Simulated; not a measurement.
# B_i (void) (−1) in a 126-atom cell of Si3N4 (P6_3/m), part 2 of 2

How does the lattice of Si3N4 (P6_3/m) respond to B_i (void) at charge −1, and which states lie at the filling edge? The model is a cell of 126 host atoms with 1 B put in.

Plane-wave PAW DFT, PBEsol; relaxation and single points of a defect supercell at fixed charge in a uniform background.

So far. Step 2 (Relaxation, PBEsol): Among the atoms that came to bonding distance: Si52–B127 2.09 Å (from 2.79); Si57–B127 2.06 Å (from 2.79).

## Step 3: Levels and charges at this geometry

Level of this step: plane-wave PAW DFT, PBEsol; single point of a charged defect supercell on the structure relaxed with PBEsol; PAW set soft_1.

The relaxed structure is kept and the sampling changed to a 2×2×2 shifted mesh. This run also reports how far each state near the gap is spread.

The sampling is now a 2×2×2 shifted mesh.

qm1.point/input.yaml

```yaml
crystal:
  checkpoint: "../qm1.relax.run"
  host: checkpoint
total_charge: -1
basis:
  ecutwfc: 420
  xc_grid: 2
hamiltonian:
  xc: pbesol
  pseudopotentials: { kind: paw, paw: { folder: soft_1 }, xc_functional: pbe }
kpoints:
  mp_grid: { grid: [2, 2, 2], shift: [0.5, 0.5, 0.5] }
scf:
  occupations: { method: fermi_dirac, width: 0.01 }
  max_iter: 100
output:
  forces: true
  eigenvalues: true
  charged_corrections:
    epsilon: [4.29, 4.29, 4.37]
    static_epsilon: [8.29, 8.29, 8.25]
    defect_position: [0.0, 1.0, 0.666667]
  eigenstates: { localisation: true }
  populations: true
  band_densities: [{ bands: [v1, v1] }, { bands: [c1, c1] }]
  write_density: true
  write_potential: true
  volumetric_format: npy
  elf: true
checkpoint:
  read: "../qm1.relax.run"
  write: "../qm1.point.run"
  compress: false
  write_wavefunctions: false
  write_every: 100000
```

Command:

```bash
> dft run input.yaml --threads 4 --pin off --max-ram 15073MiB --backend cpu --events-out ev --progress --plain --runs-dir out
```

Numbers of over 12 decimals in the logs are rounded to 6 here.

The log of the run:

```text
[...]
crystal.checkpoint: the structure is that of <dir>, a `relax` run, at its step 26: its result, under pbesol at a charge of -1 e; 127 atoms read, 0 with a starting moment; crystal.structure_sha256 for this input is
[...]
Crystal: 127 atoms, lattice volume = 1318.628 Å³
Basis set: ecut = 420 eV, 25805 PW (Γ), exchange–correlation on 180×180×120 points (8 copies of the dense FFT grid, shifted against one another)
Bands: 417, of which v1, the nominal top of the filled ones, is band 290 counted from 1 (289 counted from 0)
Symmetry: 1 space group operations
[...]
k-points: 4 of 8 (time reversal used)
[...]
Stability of the state it starts from, as read at its close in the unpolarized treatment: not read negative (Ritz values of 1 − χ₀K, real part plus size of imaginary part, from 1.1 to 1.5, by its mixing steps under no symmetry)
[...]
iter 1 solved again at ethr=3.97e-8 eV; its pass at ethr=3.10e-3 eV (dr2=2.30e-4 eV) is discarded
[...]
SCF iter   4: F=-61100.087359 eV  HF=-61100.087359 eV  |F-HF|=3.84e-8  |Δ(HF+E_count)|=   4.01e-8  Δρ=1.68e-6  dr2=6.09e-8  ethr=1.72e-11  ⟨swp⟩=15.2  Hψ=11843  notcnv=0
SCF 1 converged in 4 iterations: F = -61100.087359 eV  dr2 = 6.09e-8
[...]
SCF converged after 4 iterations
Free energy (F): -61100.087359 eV
[...]
Internal energy: -61100.087359 eV  (E = F + TS)
E sigma→0 (E₀):  -61100.087359 eV
Fermi energy:    10.646082 eV
[...]
--- Forces (eV/Å), atoms counted from 1 ---
  atom   1  Si    -0.00399299     0.00490012     0.00198119
  atom   2  Si    -0.00285415     0.00139760    -0.00222107
  [... 40 atoms left out ...]
  atom  43  Si    -0.00483204     0.00487680    -0.00194740
  [... 8 atoms left out ...]
  atom  52  Si    -0.00636738     0.02130325     0.00448361
  [... 4 atoms left out ...]
  atom  57  Si    -0.01136598     0.01198573    -0.00605540
  [... 11 atoms left out ...]
  atom  69  N      0.00500502    -0.00845734     0.00541287
  [... 6 atoms left out ...]
  atom  76  N     -0.00516116    -0.00066358    -0.00080549
  [... 7 atoms left out ...]
  atom  84  N      0.00036171    -0.00397273    -0.00594085
  [... 27 atoms left out ...]
  atom 112  N      0.00058478     0.00723252    -0.00160591
  [... 4 atoms left out ...]
  atom 117  N      0.00931954    -0.00086050    -0.01070359
  [... 3 atoms left out ...]
  atom 121  N      0.00261138    -0.00111187    -0.00937373
  [... 5 atoms left out ...]
  atom 127  B      0.00029437     0.00183518    -0.00193113
  max |Σ_I F_I| component: 3.06e-5 eV/Å
[...]
F Makov-Payne    = n/a  (the rows are of the electrons' constant alone; dft place-levels tells what screens the charge)
[...]
--- Band table (eV) ---
[...]
[... further k-points left out ...]
--- Löwdin populations: 127 sites ---
  site symbol       q [e]
     0     Si      2.6504
     1     Si      2.6476
  [... 40 atoms left out ...]
    42     Si      2.6528
  [... 8 atoms left out ...]
    51     Si      2.8266
  [... 4 atoms left out ...]
    56     Si      2.7907
  [... 11 atoms left out ...]
    68      N      5.8851
  [... 6 atoms left out ...]
    75      N      5.8887
  [... 7 atoms left out ...]
    83      N      5.7257
  [... 27 atoms left out ...]
   111      N      5.8965
  [... 4 atoms left out ...]
   116      N      5.8860
  [... 3 atoms left out ...]
   120      N      5.8785
  [... 5 atoms left out ...]
   126      B      3.3900
  spilling = 0.014167 (of n_electrons = 580.000000)
--- Band densities, each state counted as filled ---
  window                                       electrons  max residual (eV)  cut levels
  bands: [v1, v1]                               2.000000             2.0e-9           0
  bands: [c1, c1]                               2.000000             1.7e-4           0
```

Run time: 3 min. Hardware: 4 threads of Arm Neoverse V2, shared host; peak memory 8.9 GiB; 12 min of CPU time.

Under PBEsol at a 2×2×2 shifted mesh the largest force component on this structure is 0.02 eV/Å.

From eigenstates.tsv, first k-point; energies on the run's zero. The participation number counts the atoms that a state is spread over, of 127; bands count from 0.

```tsv
spin	band	energy (eV)	occupation	participation	largest share on	share
both	284	7.808	2.00	30.4	N61	0.08
both	285	7.923	2.00	57.9	N63	0.04
both	286	7.962	2.00	14.6	N63	0.20
both	287	8.190	2.00	5.1	N62	0.40
both	288	8.583	2.00	5.6	B127	0.38
both	289	10.006	2.00	5.5	B127	0.39
both	290	11.287	0.00	3.2	B127	0.55
both	291	12.694	0.00	89.1	Si18	0.04
both	292	12.741	0.00	101.9	Si97	0.02
both	293	12.758	0.00	106.4	Si90	0.02
both	294	12.926	0.00	56.4	Si60	0.05
```

Under PBEsol at the first k-point of a 2×2×2 shifted mesh, the highest filled state is spread over 6 of 127 atoms, and the lowest empty one, 1.28 eV above it, is spread over 3 of 127 atoms.

Löwdin populations of the atoms near the centre, and their excess over far atoms of the same element, which can also hold differences between inequivalent host sites (the log counts sites from 0):

```tsv
atom	distance from the centre (Å)	electrons	excess
B127	1.04	3.390	-
Si52	2.38	2.827	0.178
N112	2.51	5.896	-0.010
Si57	2.52	2.791	0.142
N84	2.53	5.726	-0.180
N69	2.61	5.885	-0.021
N117	2.65	5.886	-0.020
N121	2.67	5.879	-0.028
```

Smooth density of the highest filled band in the bc plane at fractional x = 0.000, through the centre, with atoms of Si and N and B within 0.45 Å of it.

Ten steps, logarithmic in the rise over the least value, from '0' (0.00 Å⁻³) to '9' (0.25 Å⁻³), each cell a mean:
```
0000000010000000000000000000000000000
0000000010000000000000000000000000000
0000000011000000000000000000000000000
0000000011001111000000000000000000000
0000011001002321000000000000000000000
1000011100022210000000000000000000001
2100001221024300000000000000000000012
3224420343112210000000000000000000123
5378741343100100000000000000000000134
5699862343200000000000000000000000135
5489751343200000000000000000000000134
4245530343101110000000000000000000123
2101101332024310000000000000000000012
1000011110024200000000000000000000001
0000011000012321000000000000000000000
0000000001001221000000000000000000000
0000000011000110000000000000000000000
0000000010000000000000000000000000000
0000000010000000000000000000000000000
0000000000000000000000000000000000000
0000000000000000000000000000000000000
0000000000000000000000000000000000000
0000000000000000000000000000000000000
0000000000000000000000000000000000000
```
Columns run along b (13.2 Å), rows up along c (8.7 Å). Atoms in or near the plane, at fractional coordinates: Si at (0.81, 0.25), Si at (0.19, 0.08), N at (0.67, 0.25), N at (0.33, 0.08), Si at (0.81, 0.58), Si at (0.20, 0.41), N at (0.67, 0.58), N at (0.34, 0.41), Si at (0.81, 0.92), Si at (0.20, 0.76), N at (0.67, 0.92), N at (0.34, 0.75), B at (0.05, 0.58).

Smooth density of the lowest empty band in the bc plane at fractional x = 0.000, through the centre, with atoms of Si and N and B within 0.45 Å of it.

Ten steps, logarithmic in the rise over the least value, from '0' (0.00 Å⁻³) to '9' (0.48 Å⁻³), each cell a mean:
```
0000000000000000000000000000000000000
0000000000000000000000000000000000000
1100000000000000000000000000000000000
2221100000000000000000000000000000011
3343210000000110000000000000000000012
4555420000022110000000000000000000123
6777530110012000000000000000000000134
7898630121001000000000000000000000134
6998620111000000000000000000000000024
3786200000000000000000000000000000001
5897410010000000000000000000000000013
7998630121000000000000000000000000124
6787630121012000000000000000000000134
5666530010022100000000000000000000124
4444310000011110000000000000000000123
2332100000000000000000000000000000012
1111000000000000000000000000000000001
0000000000000000000000000000000000000
0000000000000000000000000000000000000
0000000000000000000000000000000000000
0000000000000000000000000000000000000
0000000000000000000000000000000000000
0000000000000000000000000000000000000
0000000000000000000000000000000000000
```
Columns run along b (13.2 Å), rows up along c (8.7 Å). Atoms in or near the plane, at fractional coordinates: Si at (0.81, 0.25), Si at (0.19, 0.08), N at (0.67, 0.25), N at (0.33, 0.08), Si at (0.81, 0.58), Si at (0.20, 0.41), N at (0.67, 0.58), N at (0.34, 0.41), Si at (0.81, 0.92), Si at (0.20, 0.76), N at (0.67, 0.92), N at (0.34, 0.75), B at (0.05, 0.58).

Valence density in the bc plane at fractional x = 0.000, through the centre, with atoms of Si and N and B within 0.45 Å of it. It is the smooth field of the valence electrons, not physical close to the nuclei.

Values in e/Å³, 13 rows by 16 columns, each cell a mean:
```
0.0 0.1 0.3 0.3 0.2 0.2 0.1 0.1 0.1 0.4 2.5 1.7 0.3 0.3 0.1 0.0
0.0 0.1 0.3 0.3 0.2 0.3 0.2 0.1 0.1 0.3 2.2 1.5 0.3 0.3 0.1 0.0
0.0 0.1 0.3 0.2 0.9 2.5 0.8 0.1 0.1 0.1 0.3 0.2 0.2 0.3 0.1 0.0
0.1 0.1 0.3 0.2 0.9 2.8 0.9 0.1 0.1 0.1 0.2 0.2 0.2 0.3 0.1 0.0
0.4 0.4 0.4 0.4 0.2 0.5 0.2 0.1 0.1 0.3 1.7 1.2 0.3 0.3 0.1 0.1
0.5 0.6 0.5 0.3 0.1 0.2 0.1 0.1 0.1 0.4 2.7 2.0 0.3 0.3 0.1 0.1
0.2 0.2 0.3 0.3 0.5 1.4 0.5 0.1 0.1 0.2 0.7 0.5 0.3 0.3 0.1 0.1
0.0 0.1 0.3 0.2 1.1 3.3 1.1 0.1 0.1 0.1 0.1 0.1 0.2 0.3 0.1 0.0
0.0 0.1 0.3 0.3 0.5 1.2 0.4 0.1 0.1 0.2 1.0 0.7 0.3 0.3 0.1 0.0
0.0 0.1 0.3 0.3 0.1 0.2 0.1 0.1 0.1 0.4 2.9 2.0 0.3 0.3 0.1 0.0
0.0 0.1 0.3 0.3 0.4 0.7 0.2 0.1 0.1 0.2 1.4 0.9 0.3 0.3 0.1 0.0
0.0 0.1 0.3 0.2 1.3 3.1 0.8 0.1 0.1 0.1 0.2 0.1 0.2 0.3 0.1 0.0
0.0 0.1 0.3 0.3 0.8 2.0 0.5 0.1 0.1 0.1 0.4 0.3 0.2 0.3 0.1 0.0
```
Columns run along b (13.2 Å), rows up along c (8.7 Å). Atoms in or near the plane, at fractional coordinates: Si at (0.81, 0.25), Si at (0.19, 0.08), N at (0.67, 0.25), N at (0.33, 0.08), Si at (0.81, 0.58), Si at (0.20, 0.41), N at (0.67, 0.58), N at (0.34, 0.41), Si at (0.81, 0.92), Si at (0.20, 0.76), N at (0.67, 0.92), N at (0.34, 0.75), B at (0.05, 0.58).

## Step 4: Results

```json
{
 "charge": "−1",
 "total moment": "none, the run has no spin polarisation",
 "energy gained in the first finished relaxation of this state as set up": "6.71 eV, from the start as set up",
 "largest displacement from the places given at the start": "1.04 Å",
 "neighbours of B127": "N 1.68, Si 2.06, Si 2.09, Si 2.58, Si 2.58, N 2.61, N 2.61 Å",
 "correction by place-levels, image charge and alignment (PBEsol)": "0.12 eV",
 "highest filled state at the first k-point": "spread over 6 of 127 atoms",
 "lowest empty state at the first k-point": "1.28 eV above it, spread over 3 of 127 atoms"
}
```

What this shows: At charge −1 the cell relaxes by 6.71 eV from its start (a figure that depends in part on that start) in its first finished relaxation; after the last one (PBEsol) atoms stand up to 1.04 Å from the places given at the start; at the first k-point the highest filled state is spread over 6 of 127 atoms and the lowest empty one lies 1.28 eV above it. place-levels (PBEsol) holds charge −1 at 0 μB, and puts (0/−1) at 2.39 eV (no change of the lowest state) above the valence top, with a gap of 4.19 eV. The energy fell by 6.712 eV from the randomly displaced start; against the sites as typed, B127 ends farthest off, by 1.04 Å, once the mean shift is taken out. B127 ends 1.04 Å from where it was put, so the defect's name tells the start alone. Against a neutral run at the same places, place-levels reads the difference in charge as narrow (1.66 Å where it is widest against the cell, wide from 1.98 Å); the carrier so read can be that of either run. What this leaves open: the images are only 8.7 Å apart; PBEsol makes the gap too small and tends to spread out bound carriers.

[Logs are printed without paths, hosts, clocks, repeated set-up lines and the standing remarks that a program may print on its own settings, such as how far it seeks lower states.]

[Hosts, paths, dates, database ids (printed as entryN), source tags and the programs' standing remarks are cut or masked in the printed files.]

[A defect's name tells the site on which it was built; relaxed atoms can leave that site.]

[For some hosts the program warned that the k-mesh of the response run may be too coarse for force constants and the static dielectric constant; such warnings are not shown here.]
